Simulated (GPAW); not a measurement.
## S K-edge XANES of NaTiS2 (P-3m1)

Aim: the near-edge shape at the S K edge of NaTiS2 (P-3m1), and what the core hole does to it.

Program: GPAW 26.7.0. Level of theory: X-ray absorption from dipole matrix elements to empty bands, plane-wave PAW LDA. Results are calculated unless marked as measured.

## 1. The starting structure

Symmetry: P-3m1, No. 164, trigonal system. Conventional cell: a = 3.557 Å, b = 3.557 Å, c = 6.721 Å, α = 90.00°, β = 90.00°, γ = 120.00°. Nearest to Ti lie 6 S at 2.50 Å. Nearest to S lie 3 Ti at 2.50 Å and 3 Na at 2.83 Å. Nearest to Na lie 6 S at 2.83 Å. Farther neighbours and most contacts between anions are not listed.

As a file:

```cif
data_structure
_symmetry_space_group_name_H-M 'P-3m1'
_symmetry_Int_Tables_number 164
_cell_length_a 3.5574
_cell_length_b 3.5574
_cell_length_c 6.7208
_cell_angle_alpha 90.000
_cell_angle_beta 90.000
_cell_angle_gamma 120.000
_cell_volume 73.66
loop_
_atom_site_label
_atom_site_type_symbol
_atom_site_symmetry_multiplicity
_atom_site_Wyckoff_symbol
_atom_site_fract_x
_atom_site_fract_y
_atom_site_fract_z
_atom_site_occupancy
Ti1 Ti 1 a 0.00000 0.00000 0.00000 1
S1 S 2 d 0.33333 0.66667 0.21106 1
Na1 Na 1 b 0.00000 0.00000 0.50000 1
```

## 2. The field without a hole

The ground state comes first: it tells whether the system has a gap, which decides how the excited electron is treated.

Contents of scf.py:

```python
import numpy as np
from ase import Atoms
from ase.parallel import parprint, paropen
from gpaw import GPAW, PW, FermiDirac, Mixer, MixerDif, setup_paths
from gpaw.test import gen
setup_paths.insert(0, '.')
gen('S', name='nch1s', xcname='LDA', corehole=(1, 0, 0), write_xml=True)
from gpaw.mpi import world
world.barrier()

atoms = Atoms('TiS2Na',
    cell=[[3.55738217, 0, 0],
     [-1.77869109, 3.08078333, 0],
     [0, 0, 6.72081712]],
    scaled_positions=[[0, 0, 0],
     [0.33333333, 0.66666667, 0.21105754],
     [0.66666667, 0.33333333, 0.78894246],
     [0, 0, 0.5]],
    pbc=True)
atoms.calc = calc = GPAW(legacy_gpaw=True, mode=PW(500), xc='LDA', setups={1: 'nch1s'},
    kpts={'size': (8, 8, 4), 'gamma': True}, occupations=FermiDirac(0.05),
    charge=0, mixer=Mixer(0.1, 5, 50), maxiter=150,
    convergence={'density': 0.0001}, txt='scf.txt')
energy = atoms.get_potential_energy() + calc.get_reference_energy()
ef = calc.get_fermi_level()
out = dict(energy=energy, fermi=ef, forces=atoms.get_forces().tolist())
parprint(f'all-electron energy {energy:.4f} eV, Fermi level {ef:.4f} eV')
ev = np.array([[calc.get_eigenvalues(k, s) for k in range(len(calc.get_ibz_k_points()))] for s in range(calc.get_number_of_spins())])
out['homo'], out['lumo'], out['counts'] = ev[ev < ef].max(), ev[ev > ef].min(), sorted(set((ev < ef).sum((0, 2)).tolist()))
out['filled'] = (ev[:, 0] < ef).sum(1).tolist()
import json
with paropen('out.json', 'w') as f:
    json.dump(out, f)
```

On the command line:

```sh
$ OMP_NUM_THREADS=1 mpirun -n 4 gpaw python scf.py
```

Numbers of over 12 decimals in the logs are rounded to 6 here.

Output:

```text
Input parameters:
  convergence: {density: 0.0001}
  kpts: {gamma: True,
         size: (8, 8, 4)}
  maxiter: 150
  mixer: {backend: pulay,
          beta: 0.1,
          method: separate,
          nmaxold: 5,
          weight: 50}
  mode: {ecut: 500.0,
         name: pw}
  occupations: {fixmagmom: False,
                name: fermi-dirac,
                width: 0.05}
  setups: {1: nch1s}

Initialize ...

[... PAW data sets ...]

Reference energy: -49221.825490  # eV

Spin-paired calculation

[... convergence settings ...]
Symmetries present (total): 1
  [... symmetry matrices ...]

256 k-points: 8 x 8 x 4 Monkhorst-Pack grid + [1/16,1/16,1/8]
132 k-points in the irreducible part of the Brillouin zone
       k-points in crystal coordinates                weights
   0:     0.00000000    0.00000000    0.00000000          1/256
   1:     0.00000000    0.00000000    0.25000000          2/256
   2:     0.00000000    0.00000000    0.50000000          1/256
   3:     0.00000000    0.12500000   -0.25000000          2/256
   4:     0.00000000    0.12500000    0.00000000          2/256
   5:     0.00000000    0.12500000    0.25000000          2/256
   6:     0.00000000    0.12500000    0.50000000          2/256
   7:     0.00000000    0.25000000   -0.25000000          2/256
   8:     0.00000000    0.25000000    0.00000000          2/256
   9:     0.00000000    0.25000000    0.25000000          2/256
          ...
 131:     0.50000000    0.50000000    0.50000000          1/256

Wave functions: Plane wave expansion
  Cutoff energy: 500.000 eV
  Number of coefficients (min, max): 1844, 1908
  Pulay-stress correction: 0.000000 eV/Ang^3 (de/decut=0.000000)
  Using FFTW library
  Wavefunction extrapolation:
    Improved wavefunction reuse through dual PAW basis

Occupation numbers: Fermi-Dirac:
  width: 0.0500  # eV

Eigensolver
   Davidson(niter=2)

Densities:
  Coarse grid: 20*20*35 grid
  Fine grid: 40*40*70 grid
  Total Charge: 0.000000

Density mixing:
  Method: separate
  Backend: pulay
  Linear mixing parameter: 0.1
  old densities: 5
  Width of damping distribution: 1.1
  Damping of long wavelength oscillations: 50

[... Hamiltonian set-up ...]
Number of atoms: 4
Number of atomic orbitals: 28
Number of bands in calculation: 23
Number of valence electrons: 31
Bands to converge: occupied

... initialized

Initializing position-dependent things.

Density initialized from atomic densities
Creating initial wave functions:
  23 bands from LCAO basis set

            S

       Na
         S

       Ti

Atomic positions and initial magnetic moments

Positions:
   0 Ti     0.000000    0.000000    0.000000    ( 0.0000,  0.0000,  0.0000)
   1 S     -0.000000    2.053856    1.418479    ( 0.0000,  0.0000,  0.0000)
   2 S      1.778691    1.026928    5.302338    ( 0.0000,  0.0000,  0.0000)
   3 Na     0.000000    0.000000    3.360409    ( 0.0000,  0.0000,  0.0000)

Unit cell:
           periodic     x           y           z      points  spacing
  1. axis:    yes    3.557382    0.000000    0.000000    20     0.1540
  2. axis:    yes   -1.778691    3.080783    0.000000    20     0.1540
  3. axis:    yes    0.000000    0.000000    6.720817    35     0.1920

  Lengths:   3.557382   3.557382   6.720817
  Angles:   90.000000  90.000000 120.000000

Effective grid spacing dv^(1/3) = 0.1739

iter:   1   -24.502845
iter:   2   -24.249617   -1.09  -1.23
iter:   3   -23.983382   -1.74  -1.32
iter:   4   -23.978151   -2.64  -1.51
iter:   5   -23.942110   -2.02  -1.54
iter:   6   -23.930070   -2.89  -1.89
iter:   7   -23.930506c  -3.84  -2.65
iter:   8   -23.930308c  -3.87  -2.75
iter:   9   -23.930011c  -4.99  -2.95
iter:  10   -23.929960c  -4.72  -3.24
iter:  11   -23.929937c  -5.88  -3.49
iter:  12   -23.929933c  -6.46  -3.77
iter:  13   -23.929932c  -7.16  -3.89
iter:  14   -23.929932c  -7.30  -3.96
iter:  15   -23.929933c  -8.01c -4.44c

Converged after 15 iterations.

Dipole moment: (-0.000000, 0.000000, -0.000000) |e|*Ang

Energy contributions relative to reference atoms: (reference = -49221.825490)

Kinetic:        +18.728440
Potential:      -20.091676
External:        +0.000000
XC:             -22.566742
Entropy (-ST):   -0.027136
Local:           +0.013612
SIC:             +0.000000
--------------------------
Free energy:    -23.943501
Extrapolated:   -23.929933

Showing only first 2 kpts
 Kpt  Band  Eigenvalues  Occupancy
  0    13      4.58195    2.00000
  0    14      4.58195    2.00000
  0    15      5.84363    0.50392
  0    16      5.84363    0.50390

  1    13      4.54840    2.00000
  1    14      4.54840    2.00000
  1    15      5.84384    0.50231
  1    16      5.84384    0.50229

Fermi level: 5.78922

No gap
No difference between direct/indirect transitions

Forces in eV/Ang:
  0 Ti   -0.00000   -0.00000   -0.00000
  1 S     0.00000   -0.00000   -0.26489
  2 S    -0.00000    0.00000    0.26489
  3 Na   -0.00000   -0.00000    0.00000
Scalar-relativistic atomic LDA calculation for S (Sulfur, Z=16)
Core hole in 1s state (1s occupation: 2.0)
450 radial gridpoints.
|------------------------------------------------|
|------------------------------------------------|
[... the atom generator's iteration count ...]

Energy contributions:
-------------------------
Kinetic:     +398.923399
XC:           -24.210329
Potential:   -772.509196
-------------------------
Total:       -397.796126

state      eigenvalue         ekin         rmax
-----------------------------------------------
1s^2.0 :   -88.078630   121.519046        0.063
2s^2.0 :    -7.745453    18.438857        0.389
2p^6.0 :    -5.751715    17.606302        0.325
3s^2.0 :    -0.634959     2.788351        1.406
3p^4.0 :    -0.261139     1.948270        1.598
-----------------------------------------------
(units: Bohr and Hartree)

Generating PAW setup
Kinetic energy of the core from tauc = 386.637961
Cutoffs:
rc(s)=1.840
rc(p)=1.850
rc(d)=1.700
rc(vbar)=1.720
rc(comp)=1.430
rc(nct)=1.850

Kinetic energy of the core states: 385.553617
Charge: 0.0
Core electrons: 10.0
Valence electrons: 6.0
Pseudo-core charge: 0.059824
Shape function alpha=4.890
Pseudo-electron charge 6.430847
state    eigenvalue         norm
--------------------------------
3s(2) :    -0.634959     1.191395
*s    :     0.365041
3p(4) :    -0.261139     0.997058
*p    :     0.738861
*d    :     0.000000
--------------------------------

Diagonalizing with gridspacing h=0.050

state   all-electron     PAW
-------------------------------
3s:      -0.634959    -0.635587
3p:      -0.261139    -0.261554
*d:                    0.043150
*f:                    0.074695
-------------------------------
all-electron energy -49245.7554 eV, Fermi level 5.7892 eV
```

The job ended after 21 s (4 MPI ranks of Arm Neoverse V2, shared host; peak memory 0.23 GiB; 85 s of CPU time).

The mesh shows no gap, so the system is treated as a metal and the core electron is put at the Fermi level (neutral cell).

## 3. Spectrum without a core hole, S atom 2

Without a hole the spectrum is the empty density of states of the right symmetry on the absorber, weighted by matrix elements. It needs only the small cell and serves as the baseline. The data set with a hole of occupation 0 only carries the core orbital.

The absorber has 3 Ti at 2.50 Å and 3 Na at 2.83 Å (distorted trigonal prismatic, site symmetry 3m).

Contents of xas.py:

```python
import numpy as np
from ase import Atoms
from ase.parallel import parprint, paropen
from gpaw import GPAW, PW, FermiDirac, Mixer, MixerDif, setup_paths
from gpaw.test import gen
setup_paths.insert(0, '.')
gen('S', name='nch1s', xcname='LDA', corehole=(1, 0, 0), write_xml=True)
from gpaw.mpi import world
world.barrier()

atoms = Atoms('TiS2Na',
    cell=[[3.55738217, 0, 0],
     [-1.77869109, 3.08078333, 0],
     [0, 0, 6.72081712]],
    scaled_positions=[[0, 0, 0],
     [0.33333333, 0.66666667, 0.21105754],
     [0.66666667, 0.33333333, 0.78894246],
     [0, 0, 0.5]],
    pbc=True)
atoms.calc = calc = GPAW(legacy_gpaw=True, mode=PW(500), xc='LDA', setups={1: 'nch1s'},
    kpts={'size': (11, 11, 5), 'gamma': True}, occupations=FermiDirac(0.1),
    charge=0, mixer=Mixer(0.1, 5, 50), maxiter=150,
    convergence={'density': 0.0001}, txt='scf.txt')
energy = atoms.get_potential_energy() + calc.get_reference_energy()
ef = calc.get_fermi_level()
out = dict(energy=energy, fermi=ef, forces=atoms.get_forces().tolist())
parprint(f'all-electron energy {energy:.4f} eV, Fermi level {ef:.4f} eV')
ev = np.array([[calc.get_eigenvalues(k, s) for k in range(len(calc.get_ibz_k_points()))] for s in range(calc.get_number_of_spins())])
out['homo'], out['lumo'], out['counts'] = ev[ev < ef].max(), ev[ev > ef].min(), sorted(set((ev < ef).sum((0, 2)).tolist()))
out['filled'] = (ev[:, 0] < ef).sum(1).tolist()

from ase.units import Ha
from gpaw.xas import dipole_matrix_elements
nb = int(calc.get_number_of_electrons() / 2) + 52
top, nb = nb, nb + 8 + nb // 12
nscf = calc.fixed_density(kpts={'size': (10, 10, 5), 'gamma': True}, nbands=nb,
    convergence={'bands': top, 'eigenstates': 1e-5}, maxiter=60, txt='nscf.txt')
cell = atoms.cell.array
ops = [cell.T @ U.T @ np.linalg.inv(cell.T) for U in nscf.wfs.kd.symmetry.op_scc]
E = np.arange(-25, 34, 0.1)
fwhm = np.interp(E, [4, 25], [0.9, 3.5])
Y, X, zero, highest = 0, 0, 1e9, 1e9
for spin in range(nscf.get_number_of_spins()):
    wfs = nscf.wfs
    A = dipole_matrix_elements(wfs.setups[1])
    eps = np.zeros((wfs.kd.nibzkpts, nb))
    d = np.zeros((3, A.shape[1], wfs.kd.nibzkpts, nb), complex)
    for kpt in wfs.kpt_u:
        if kpt.s == spin and 1 in kpt.P_ani:
            eps[kpt.k] = kpt.eps_n * Ha
            d[:, :, kpt.k] = (kpt.weight * wfs.nspins / 2) ** 0.5 * np.inner(A, kpt.P_ani[1])
    world.sum(eps)
    world.sum(d)
    T = np.einsum('amkn,bmkn->abkn', d, d.conj()).real
    T = sum(np.einsum('ai,ijkn,bj->abkn', R, T, R) for R in ops) / len(ops)
    empty = eps > ef
    zero, highest = min(zero, eps[empty].min()), min(highest, eps[:, top - 1].min())
    lines = [(eps, T, empty)] if spin == 0 else lines + [(eps, T, empty)]
for eps, T, empty in lines:
    f = np.einsum('aakn->akn', T).reshape(3, -1)
    x = eps.ravel() - zero
    w = np.interp(x, E, fwhm) / 2.35482
    g = np.exp(-0.5 * ((E[:, None] - x) / w) ** 2) / (w * (2 * np.pi) ** 0.5)
    Y = Y + (f * empty.ravel()) @ g.T
    X = X + (f * ~empty.ravel()) @ g.T
out.update(E=E.round(2).tolist(), xas=Y.tolist(), xes=X.tolist(), zero=zero, valid=highest - zero, nk=len(eps), nb=nb)
for i in range(0, len(E), 10):
    parprint(f'{E[i]:7.2f}', *(f'{v:10.3e}' for v in Y[:, i]))
import json
with paropen('out.json', 'w') as f:
    json.dump(out, f)
```

On the command line:

```sh
$ OMP_NUM_THREADS=1 mpirun -n 4 gpaw python xas.py
```

Output:

```text
Input parameters:
  convergence: {density: 0.0001}
  kpts: {gamma: True,
         size: (11, 11, 5)}
  maxiter: 150
  mixer: {backend: pulay,
          beta: 0.1,
          method: separate,
          nmaxold: 5,
          weight: 50}
  mode: {ecut: 500.0,
         name: pw}
  occupations: {fixmagmom: False,
                name: fermi-dirac,
                width: 0.1}
  setups: {1: nch1s}

Initialize ...

[...]
*p    :     0.738861
*d    :     0.000000
--------------------------------

Diagonalizing with gridspacing h=0.050

state   all-electron     PAW
-------------------------------
3s:      -0.634959    -0.635587
3p:      -0.261139    -0.261554
*d:                    0.043150
*f:                    0.074695
-------------------------------
all-electron energy -49245.7646 eV, Fermi level 5.8018 eV
[...]
32.00  2.775e-06  2.775e-06  2.344e-06
  33.00  3.377e-06  3.377e-06  2.749e-06
[key lines of the parts left out:]
Converged after 15 iterations.
Dipole moment: (-0.000000, 0.000000, -0.000000) |e|*Ang
Free energy:    -23.980338
Fermi level: 5.80177
```

It took 2.1 min on 4 MPI ranks; peak memory 0.66 GiB; 8.6 min of CPU time.

The S K spectrum, S atom 2, no core hole (energy from the lowest empty level; intensity scaled to a mean of 1 over the first 20 eV; polarised curves are means over the symmetry-equivalent atoms):

```
E (eV)  isotropic  ε ⊥ c  ε ∥ c
  -2.0       0.00   0.00   0.00
  -1.0       0.00   0.00   0.00
   0.0       0.40   0.41   0.36
   1.0       0.84   0.94   0.66
   2.0       1.33   1.67   0.65
   3.0       0.70   0.69   0.73
   4.0       0.56   0.30   1.09
   5.0       0.90   0.54   1.63
   6.0       0.91   0.81   1.10
   7.0       1.09   1.16   0.93
   8.0       1.38   1.59   0.97
   9.0       1.50   1.70   1.09
  10.0       1.30   1.45   1.00
  11.0       1.06   1.13   0.91
  12.0       1.01   0.92   1.20
  13.0       1.13   0.88   1.62
  14.0       1.09   0.88   1.50
  15.0       0.92   0.91   0.94
  16.0       0.83   0.91   0.68
  17.0       0.83   0.88   0.72
  18.0       0.87   0.88   0.86
  19.0       0.92   0.91   0.96
  20.0       0.96   0.97   0.95
  21.0       0.95   0.97   0.92
  22.0       0.88   0.87   0.90
  23.0       0.79   0.75   0.86
  24.0       0.72   0.69   0.78
  25.0       0.69   0.69   0.70
  26.0       0.70   0.71   0.66
  27.0       0.69   0.71   0.65
  28.0       0.67   0.68   0.64
  29.0       0.64   0.65   0.62
  30.0       0.64   0.65   0.62
  31.0       0.70   0.72   0.65
  32.0       0.84   0.88   0.74
```

Main maxima below 24 eV (height): 0.7 eV (0.92), 2.4 eV (1.67), 4.7 eV (0.95), 8.9 eV (1.50), 13.3 eV (1.14) and 20.4 eV (0.97). A K edge sees empty p states; the first features are S p mixed into the empty d states of the Ti neighbours, and the broad ones above probably into the cations' higher empty bands.

The same matrix elements for filled bands give the S K emission of S atom 2 (ground-state approximation; energy from the lowest empty level, largest value 1):

| E (eV) | emission |
| --- | --- |
| -24.00 | 0.00 |
| -23.25 | 0.00 |
| -22.50 | 0.00 |
| -21.75 | 0.00 |
| -21.00 | 0.00 |
| -20.25 | 0.00 |
| -19.50 | 0.00 |
| -18.75 | 0.00 |
| -18.00 | 0.00 |
| -17.25 | 0.00 |
| -16.50 | 0.00 |
| -15.75 | 0.00 |
| -15.00 | 0.00 |
| -14.25 | 0.00 |
| -13.50 | 0.00 |
| -12.75 | 0.00 |
| -12.00 | 0.00 |
| -11.25 | 0.00 |
| -10.50 | 0.00 |
| -9.75 | 0.00 |
| -9.00 | 0.00 |
| -8.25 | 0.00 |
| -7.50 | 0.00 |
| -6.75 | 0.00 |
| -6.00 | 0.11 |
| -5.25 | 0.49 |
| -4.50 | 0.53 |
| -3.75 | 0.85 |
| -3.00 | 0.91 |
| -2.25 | 0.51 |
| -1.50 | 0.13 |
| -0.75 | 0.03 |
| 0.00 | 0.03 |
| 0.75 | 0.00 |
| 1.50 | 0.00 |
| 2.25 | 0.00 |
| 3.00 | 0.00 |

Emission maxima: -3.4 eV (1.00).

## 4. Reference energy of the supercell

The photon energy needs a difference of total energies, so the cell and mesh of the coming hole run are first run without a hole.

Edit scf.py of step 2 so:

```diff
@@ -10,13 +10,25 @@
 
-atoms = Atoms('TiS2Na',
-    cell=[[3.55738217, 0, 0],
-     [-1.77869109, 3.08078333, 0],
-     [0, 0, 6.72081712]],
+atoms = Atoms('Ti4S8Na4',
+    cell=[[0, 0, 6.72081712],
+     [7.11476435, 0, 0],
+     [-3.55738217, 6.16156667, 0]],
     scaled_positions=[[0, 0, 0],
-     [0.33333333, 0.66666667, 0.21105754],
-     [0.66666667, 0.33333333, 0.78894246],
-     [0, 0, 0.5]],
+     [0, 0, 0.5],
+     [0, 0.5, 0],
+     [0, 0.5, 0.5],
+     [0.21105754, 0.16666667, 0.33333333],
+     [0.21105754, 0.16666667, 0.83333333],
+     [0.21105754, 0.66666667, 0.33333333],
+     [0.21105754, 0.66666667, 0.83333333],
+     [0.78894246, 0.33333333, 0.16666667],
+     [0.78894246, 0.33333333, 0.66666667],
+     [0.78894246, 0.83333333, 0.16666667],
+     [0.78894246, 0.83333333, 0.66666667],
+     [0.5, 0, 0],
+     [0.5, 0, 0.5],
+     [0.5, 0.5, 0],
+     [0.5, 0.5, 0.5]],
     pbc=True)
-atoms.calc = calc = GPAW(legacy_gpaw=True, mode=PW(500), xc='LDA', setups={1: 'nch1s'},
-    kpts={'size': (8, 8, 4), 'gamma': True}, occupations=FermiDirac(0.05),
+atoms.calc = calc = GPAW(legacy_gpaw=True, mode=PW(500), xc='LDA', setups={4: 'nch1s'},
+    kpts={'size': (4, 4, 4), 'gamma': True}, occupations=FermiDirac(0.1),
     charge=0, mixer=Mixer(0.1, 5, 50), maxiter=150,
```

On the command line:

```sh
$ OMP_NUM_THREADS=1 mpirun -n 4 gpaw python scf.py
```

Output:

```text
Input parameters:
  convergence: {density: 0.0001}
  kpts: {gamma: True,
         size: (4, 4, 4)}
  maxiter: 150
  mixer: {backend: pulay,
          beta: 0.1,
          method: separate,
          nmaxold: 5,
          weight: 50}
  mode: {ecut: 500.0,
         name: pw}
  occupations: {fixmagmom: False,
                name: fermi-dirac,
                width: 0.1}
  setups: {4: nch1s}

Initialize ...

[...]
3s(2) :    -0.634959     1.191395
*s    :     0.365041
3p(4) :    -0.261139     0.997058
*p    :     0.738861
*d    :     0.000000
--------------------------------

Diagonalizing with gridspacing h=0.050

state   all-electron     PAW
-------------------------------
3s:      -0.634959    -0.635587
3p:      -0.261139    -0.261554
*d:                    0.043150
*f:                    0.074695
-------------------------------
all-electron energy -196983.0450 eV, Fermi level 5.7935 eV
[key lines of the parts left out:]
Converged after 16 iterations.
Dipole moment: (-0.000000, -0.000000, -0.000000) |e|*Ang
Free energy:    -95.915768
Fermi level: 5.79346
```

Wall time 2.3 min (4 MPI ranks); peak memory 0.46 GiB; 9.3 min of CPU time.

Reference energy: -196983.045 eV with the cores included.

(Part 1 of 3 ends here.)

[Banner, clock and machine lines of the logs are left out without a mark of their own.]

[Logs are printed without paths, hosts, clocks, repeated set-up lines and the standing remarks that a program may print on its own settings, such as how far it seeks lower states.]

[Hosts, paths, dates, database ids (printed as entryN), source tags and the programs' standing remarks are cut or masked in the printed files.]

[Lists of maxima count a maximum above −3 eV only where it reaches 4 % of the highest in the window and stands out from its surroundings by 2 % of it (1.5 % where it reaches 55 %); shoulders and weaker maxima are passed over, and of the rest the first, up to two pre-edge ones and the few strongest are named.]
